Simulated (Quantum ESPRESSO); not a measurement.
**C (Diamond): converging a phonon run**

Aim: how the phonons of C (Diamond) move with one setting, and at what cost.

Program: Quantum ESPRESSO 7.5. Level of theory: DFT LDA, scalar-relativistic, plane waves, PseudoDojo norm-conserving pseudopotentials. Results are calculated unless marked as measured.

Experimental background.

For C, diamond cubic (pristine diamond, quoted literature value), “Creating two-dimensional solid helium via diamond lattice confinement” (2022, pmc:9553866) quotes earlier work: lattice constant a (cubic lattice constant a) 3.567 Å [literature experimental value quoted in the paper's theory part for comparison …].

“Surface Morphology and Microstructure Evolution of Single Crystal Diamond during Different Homoepitaxial Growth Stages” (2021, pmc:8537231) reports for C, diamond cubic, by confocal Raman, 532 nm excitation (HPHT type Ib (001) substrate, 300 K): Raman mode (first-order diamond Raman peak, HPHT substrate (point V)) 1331.19 cm⁻¹ [nitrogen-containing type Ib HPHT substrate, measured on the cross-section; broader line …].

Most raw output is cut from this account.

### 1. Set-up

Symmetry: Fd-3m, No. 227, cubic system. Conventional cell: a = 3.567 Å, b = 3.567 Å, c = 3.567 Å, α = 90.00°, β = 90.00°, γ = 90.00°. Nearest to C lie 4 C at 1.54 Å.

Structure file:

```
C
1.0
    -1.78337    0.00000    1.78337
     0.00000    1.78337    1.78337
    -1.78337    1.78337    0.00000
C
2
Cartesian
  -1.7834 1.7834 1.7834
  -0.8917 0.8917 0.8917
```

### 2. A first look

A cheap run with smearing and empty bands tells whether the crystal has a gap, which decides between fixed occupations and smearing later on.

File probe.in:

```
 &control
    calculation='scf',
    prefix='x',
    outdir='./tmp',
    pseudo_dir='./pseudo',
    tprnfor=.true.,
    tstress=.true.,
    verbosity='high',
 /
 &system
    ibrav=2,
    celldm(1)=6.74016176,
    nat=2,
    ntyp=1,
    ecutwfc=90.0,
    occupations='smearing',
    smearing='gaussian',
    degauss=0.01,
 /
 &electrons
    conv_thr=1.0d-07,
    mixing_beta=0.7,
    electron_maxstep=100,
 /
ATOMIC_SPECIES
 C      12.0110  C.upf
ATOMIC_POSITIONS crystal
 C      0.500000000   0.500000000   0.500000000
 C      0.250000000   0.250000000   0.250000000
K_POINTS automatic
 8 8 8 0 0 0
```

Command:

```
$ OMP_NUM_THREADS=1 mpirun -n 4 pw.x -nk 4 -in probe.in > probe.out
```

It took 1.2 s on 4 MPI ranks of Arm Neoverse V1, shared host; 4.7 s of CPU time.

This step gave:

| Property | Result |
| --- | --- |
| volume per atom | 5.672 Å³ |
| pressure | -10.97 GPa |
| gap on the k-mesh | 4.141 eV |

A gap of 4.1 eV opens on this mesh, so the crystal is taken as an insulator; the start stands at -11 GPa.

### 3. Relaxing the cell and atoms

The relaxation runs at a cutoff a fifth above that of the response, since stress converges more slowly with the basis than frequencies do. Forces and stress are brought to rest with tight thresholds.

File relax.in:

```
 &control
    calculation='vc-relax',
    prefix='x',
    outdir='./tmp',
    pseudo_dir='./pseudo',
    tprnfor=.true.,
    tstress=.true.,
    forc_conv_thr=2.0d-05,
    etot_conv_thr=1.0d-07,
    nstep=40,
 /
 &system
    ibrav=2,
    celldm(1)=6.74016176,
    nat=2,
    ntyp=1,
    ecutwfc=108,
    occupations='fixed',
    nbnd=6,
 /
 &electrons
    conv_thr=1.0d-11,
    mixing_beta=0.7,
    electron_maxstep=100,
 /
 &ions
 /
 &cell
    press_conv_thr=0.2,
 /
ATOMIC_SPECIES
 C      12.0110  C.upf
ATOMIC_POSITIONS crystal
 C      0.500000000   0.500000000   0.500000000
 C      0.250000000   0.250000000   0.250000000
K_POINTS automatic
 10 10 10 0 0 0
```

Command:

```
$ OMP_NUM_THREADS=1 mpirun -n 4 pw.x -nk 4 -in relax.in > relax.out
```

It took 6.2 s on 4 MPI ranks.

Relaxation path:

| step | energy less that of the first step (eV) | largest force (eV/Å) | pressure (GPa) | volume (Å³) |
| --- | --- | --- | --- | --- |
| 1 | 0.0000 | 0.0000 | -10.99 | 11.34 |
| 2 | 0.0069 | 0.0000 | 15.70 | 10.72 |
| 3 | -0.0097 | 0.0000 | -0.20 | 11.07 |
| 4 | -0.0097 | 0.0000 | 0.01 | 11.07 |
| 5 | -0.0097 | 0.0000 | -0.01 | 11.07 |
| 6 | -0.0097 | 0.0000 | -0.01 | 11.07 |

| conventional cell, symmetrised | before | after | change |
| --- | --- | --- | --- |
| a (Å) | 3.567 | 3.537 | -0.8 % |
| b (Å) | 3.567 | 3.537 | -0.8 % |
| c (Å) | 3.567 | 3.537 | -0.8 % |
| volume (Å³/atom) | 5.67 | 5.53 | -2.4 % |

Final coordinates:

```
C
1.0
    -1.76874    0.00000    1.76874
     0.00000    1.76874    1.76874
    -1.76874    1.76874    0.00000
C
2
Cartesian
  -1.7687 1.7687 1.7687
  -0.8844 0.8844 0.8844
```

The last row of the table of steps is pw.x's closing run on a basis chosen anew for the final cell, so its energy can jump.

Numbers from this step:

* volume per atom: 5.533 Å³
* pressure: -0.01 GPa
* gap on the k-mesh: 4.239 eV

The volume changes by -2.4 % from the cell with which this run began.

### 4. Self-consistent run for the response

The response is built on this ground state, so it is converged far tighter than an energy would need. With a gap, occupations are fixed, which also allows the response to an electric field.

File scf.in:

```
 &control
    calculation='scf',
    prefix='x',
    outdir='./tmp',
    pseudo_dir='./pseudo',
    tprnfor=.true.,
    tstress=.true.,
 /
 &system
    ibrav=2,
    celldm(1)=6.68488073,
    nat=2,
    ntyp=1,
    ecutwfc=90.0,
    occupations='fixed',
    nbnd=6,
 /
 &electrons
    conv_thr=1.0d-12,
    mixing_beta=0.7,
    electron_maxstep=100,
 /
ATOMIC_SPECIES
 C      12.0110  C.upf
ATOMIC_POSITIONS crystal
 C      0.500000000   0.500000000   0.500000000
 C      0.250000000   0.250000000   0.250000000
K_POINTS automatic
 12 12 12 0 0 0
```

Command:

```
$ OMP_NUM_THREADS=1 mpirun -n 4 pw.x -nk 4 -in scf.in > scf.out
```

The job ended after 2.5 s (4 MPI ranks; 9.9 s of CPU time).

Numbers from this step:

- pressure: -0.019 GPa
- gap on the k-mesh: 4.225 eV

The cell stands at -0.019 GPa, close enough for phonons.

### 5. Zone-centre response

At q = 0 one unit cell holds all displacements; symmetry groups them into irreducible representations that are solved one by one. The response to a field gives ε∞ and the Born charges, which polar modes need.

File ph.in:

```
phonons
 &inputph
    prefix='x',
    outdir='./tmp',
    fildyn='g.dyn',
    tr2_ph=1.0d-18,
    epsil=.true.,
 /
0.000000000000 0.000000000000 0.000000000000
```

Command:

```
$ OMP_NUM_THREADS=1 mpirun -n 4 ph.x -nk 4 -in ph.in > ph.out
```

Elapsed: 24 s, on 4 MPI ranks; 97 s of CPU time.

Read from the output:

* miss of the charge sum rule: 3.80e-4 e
* largest acoustic frequency at the zone centre before the sum rule: -1.42 cm⁻¹
* highest optical zone-centre mode (no LO-TO term): 1322 cm⁻¹
* lowest optical zone-centre mode: 1322 cm⁻¹
* mean high-frequency dielectric constant: 5.706

Born charge (rows field, columns displacement), before the sum rule (e), principal values of the symmetric part by kind of site:

| atom | atoms with these values | low | middle | high | mean |
| --- | --- | --- | --- | --- | --- |
| C1 | 2 | -0.0002 | -0.0002 | -0.0002 | -0.0002 |

In full for C1:

```
-0.0002  0.0000  0.0000
 0.0000 -0.0002  0.0000
 0.0000  0.0000 -0.0002
```

High-frequency dielectric tensor:

```
5.71 0.00 0.00
0.00 5.71 0.00
0.00 0.00 5.71
```

The acoustic modes at Γ come out as far as 1.4 cm⁻¹ from zero, where they should vanish, a small numerical error; the Born charges miss their sum rule by 3.8e-4 e, which is good.

### 6. Modes with the sum rule

A rigid shift of the crystal must cost nothing, but grids and finite bases break this; the acoustic sum rule is imposed before the matrix is diagonalised again.

File dynmat.in:

```
 &input
    fildyn='g.dyn',
    asr='simple',
    fileig='dynmat.eig',
    lperm=.true.,
 /
```

Command:

```
$ dynmat.x -in dynmat.in > dynmat.out
```

Run time: 0.45 s. Hardware: 1 thread.

Unit eigenvectors of the mass-weighted matrix after the sum rule; no LO-TO term. Modes at Γ:

| mode | frequency (cm⁻¹) | symmetry |
| --- | --- | --- |
| 1 | 0.0 | acoustic |
| 2 | 0.0 | acoustic |
| 3 | 0.0 | acoustic |
| 4 | 1321.8 | T2g |
| 5 | 1321.8 | T2g |
| 6 | 1321.8 | T2g |

Displacements in mode 5 (1321.8 cm⁻¹), the largest set to 1:
```
C1   0.00  0.00  1.00
C2   0.00  0.00 -1.00
```

The rule moves no optical mode by more than 0.1 cm⁻¹.

### 7. Self-consistent run for the response, k mesh 4×4×4

The response is a sum over the zone, so the k mesh is scanned at a fixed cell.

Changes to scf.in since step 4:

```diff
@@ -28,2 +28,2 @@
 K_POINTS automatic
- 12 12 12 0 0 0
+ 4 4 4 0 0 0
```

Command:

```
$ OMP_NUM_THREADS=1 mpirun -n 4 pw.x -nk 4 -in scf.in > scf.out
```

It took 0.95 s on 4 MPI ranks; 3.5 s of CPU time.

### 8. Zone-centre response, k mesh 4×4×4

It starts from a fresh copy of the ground state of step 7.

Changes to ph.in since step 5:

```diff
@@ -4,3 +4,3 @@
     outdir='./tmp',
-    fildyn='g.dyn',
+    fildyn='s.dyn',
     tr2_ph=1.0d-18,
```

Command:

```
$ OMP_NUM_THREADS=1 mpirun -n 4 ph.x -nk 4 -in ph.in > ph.out
```

The job ended after 4.6 s (4 MPI ranks).

### 9. Ground state, k mesh 6×6×6

Changes to scf.in since step 7:

```diff
@@ -28,2 +28,2 @@
 K_POINTS automatic
- 4 4 4 0 0 0
+ 6 6 6 0 0 0
```

Command:

```
$ OMP_NUM_THREADS=1 mpirun -n 4 pw.x -nk 4 -in scf.in > scf.out
```

It took 1.1 s on 4 MPI ranks; 4.3 s of CPU time.

### 10. Linear response at Γ, k mesh 6×6×6

It starts from a fresh copy of the ground state of step 9.

ph.in is that of step 8.

Command:

```
$ OMP_NUM_THREADS=1 mpirun -n 4 ph.x -nk 4 -in ph.in > ph.out
```

It took 7.2 s on 4 MPI ranks; 28 s of CPU time.

### 11. Ground state, k mesh 8×8×8

Changes to scf.in since step 9:

```diff
@@ -28,2 +28,2 @@
 K_POINTS automatic
- 6 6 6 0 0 0
+ 8 8 8 0 0 0
```

Command:

```
$ OMP_NUM_THREADS=1 mpirun -n 4 pw.x -nk 4 -in scf.in > scf.out
```

Elapsed: 1.6 s, on 4 MPI ranks.

### 12. Linear response at Γ, k mesh 8×8×8

It starts from a fresh copy of the ground state of step 11.

ph.in is that of step 10.

Command:

```
$ OMP_NUM_THREADS=1 mpirun -n 4 ph.x -nk 4 -in ph.in > ph.out
```

Elapsed: 12 s, on 4 MPI ranks.

### 13. Ground state, k mesh 10×10×10

Changes to scf.in since step 11:

```diff
@@ -28,2 +28,2 @@
 K_POINTS automatic
- 8 8 8 0 0 0
+ 10 10 10 0 0 0
```

Command:

```
$ OMP_NUM_THREADS=1 mpirun -n 4 pw.x -nk 4 -in scf.in > scf.out
```

Wall time 2 s (4 MPI ranks); 7.8 s of CPU time.

### 14. Linear response at Γ, k mesh 10×10×10

It starts from a fresh copy of the ground state of step 13.

ph.in is that of step 12.

Command:

```
$ OMP_NUM_THREADS=1 mpirun -n 4 ph.x -nk 4 -in ph.in > ph.out
```

The job ended after 17 s (4 MPI ranks; 68 s of CPU time).

### 15. Zone-centre response, k mesh 12×12×12

It starts from a fresh copy of the ground state of step 4.

ph.in is that of step 14.

Elapsed: 25 s, on 4 MPI ranks; 99 s of CPU time.

The highest optical mode lies at 1321.8 cm⁻¹, -0.0 from the run before.

### 16. Ground state, k mesh 14×14×14

Changes to scf.in since step 13:

```diff
@@ -28,2 +28,2 @@
 K_POINTS automatic
- 10 10 10 0 0 0
+ 14 14 14 0 0 0
```

Command:

```
$ OMP_NUM_THREADS=1 mpirun -n 4 pw.x -nk 4 -in scf.in > scf.out
```

Wall time 3.6 s (4 MPI ranks).

### 17. Zone-centre response, k mesh 14×14×14

It starts from a fresh copy of the ground state of step 16.

ph.in is that of step 15.

Command:

```
$ OMP_NUM_THREADS=1 mpirun -n 4 ph.x -nk 4 -in ph.in > ph.out
```

Run time: 35 s. Hardware: 4 MPI ranks; 2.3 min of CPU time.

The highest optical mode lies at 1321.8 cm⁻¹, +0.0 from the run before.

### 18. Self-consistent run for the response, k mesh 16×16×16

Changes to scf.in since step 16:

```diff
@@ -28,2 +28,2 @@
 K_POINTS automatic
- 14 14 14 0 0 0
+ 16 16 16 0 0 0
```

Command:

```
$ OMP_NUM_THREADS=1 mpirun -n 4 pw.x -nk 4 -in scf.in > scf.out
```

Wall time 4.8 s (4 MPI ranks); 19 s of CPU time.

### 19. Linear response at Γ, k mesh 16×16×16

It starts from a fresh copy of the ground state of step 18.

ph.in is that of step 17.

Command:

```
$ OMP_NUM_THREADS=1 mpirun -n 4 ph.x -nk 4 -in ph.in > ph.out
```

The job ended after 49 s (4 MPI ranks; 3.3 min of CPU time).

The highest optical mode lies at 1321.8 cm⁻¹, +0.0 from the run before.

### 20. The series together: k divisions

No sum rule. Series, by row:

| k divisions (longest) | mode 1 (cm⁻¹) | mode 2 (cm⁻¹) | mode 3 (cm⁻¹) | mode 4 (cm⁻¹) | mode 5 (cm⁻¹) | mode 6 (cm⁻¹) | mean ε∞ | pressure (GPa) | CPU time (s) |
| --- | --- | --- | --- | --- | --- | --- | --- | --- | --- |
| 4 | 0.94 | 0.94 | 0.94 | 1350 | 1350 | 1350 | 7.215 | 1.07 | 21.5 |
| 6 | -1.21 | -1.21 | -1.21 | 1325 | 1325 | 1325 | 5.991 | 0.05 | 32.7 |
| 8 | -1.15 | -1.15 | -1.15 | 1322 | 1322 | 1322 | 5.759 | -0.01 | 54 |
| 10 | -1.14 | -1.14 | -1.14 | 1322 | 1322 | 1322 | 5.715 | -0.02 | 75.7 |
| 12 | -1.42 | -1.42 | -1.42 | 1322 | 1322 | 1322 | 5.706 | -0.02 | 108.8 |
| 14 | -1.24 | -1.24 | -1.24 | 1322 | 1322 | 1322 | 5.705 | -0.02 | 153.4 |
| 16 | -1.26 | -1.26 | -1.26 | 1322 | 1322 | 1322 | 5.705 | -0.02 | 215 |

Shifts of the modes along the series. Frequency less that of the tightest run, optical mode 1 against k divisions:

| k divisions | frequency less that of the tightest run, optical mode 1 (cm⁻¹) |
| --- | --- |
| 4.00 | 28.4 |
| 6.00 | 2.87 |
| 8.00 | 0.3 |
| 10.00 | 0.03 |
| 12.00 | 0 |
| 14.00 | 0 |
| 16.00 | 0 |

The optical modes lie up to 28.4 cm⁻¹ from the reference run of the series, and 0.00 cm⁻¹ in the run next to it. These are the frequencies of ph.x before the sum rule.

### 21. Results

```yaml
space_group_after_relaxation: Fd-3m
volume_per_atom: 5.53 Å³
gap_on_the_k_mesh: 4.22 eV
highest_optical_zone_centre_mode_no_lo_to_term: 1322 cm⁻¹
mean_high_frequency_dielectric_constant: 5.71
imaginary_optical_modes_at_the_zone_centre_no_q_mesh_in_this_session: none
shift_between_the_two_tightest_values_of_k_divisions: 0 cm⁻¹
```

What this shows: The step to the tightest k divisions moves no mode (acoustic ones at Γ apart) by more than 0.05 cm⁻¹, and from k divisions 8 on these modes hold within 1 cm⁻¹ of the tightest run. Over the series in k divisions the highest listed mode runs from 1321.8 to 1350.2 cm⁻¹ and the CPU time spans a factor of 10. At the LDA level the optical modes of C (Diamond) at the zone centre lie at 1322 cm⁻¹. These are harmonic frequencies at zero temperature: anharmonic shifts and linewidths and thermal expansion are left out.

Comparison with the measured values:

| quantity | measured | LDA PseudoDojo norm-conserving, Quantum ESPRESSO |
| --- | --- | --- |
| lattice constant a (Å) | 3.567 | 3.537 (-0.8 %) |
| Raman mode, first-order diamond Raman … (cm⁻¹) | 1331.19 | 1322 (-0.7 %) |

Measured values from pmc:9553866 (2022) and pmc:8537231 (2021).

How well it matches: The lattice constant a is off by -0.8 %: fair agreement. The Raman mode is off by -0.7 %: good agreement. The grades are ours: good and fair within 0.7 and 1.5 % for the lattice constant a and 3 and 7 % for the Raman mode. 1 further measured lines are left out: they lack a usable label, or no computed mode of their label or degeneracy could be paired (by label, or within 15 % without labels). Zero-point motion and thermal expansion (measured at up to 300 K) are not in the computed lattice constants and Raman mode.

[Host names and launcher messages were left out of these logs when they were recorded.]

[Logs are printed without paths, hosts, clocks, repeated set-up lines and the standing remarks that a program may print on its own settings, such as how far it seeks lower states.]

[Hosts, paths, dates, database ids (printed as entryN), source tags and the programs' standing remarks are cut or masked in the printed files.]
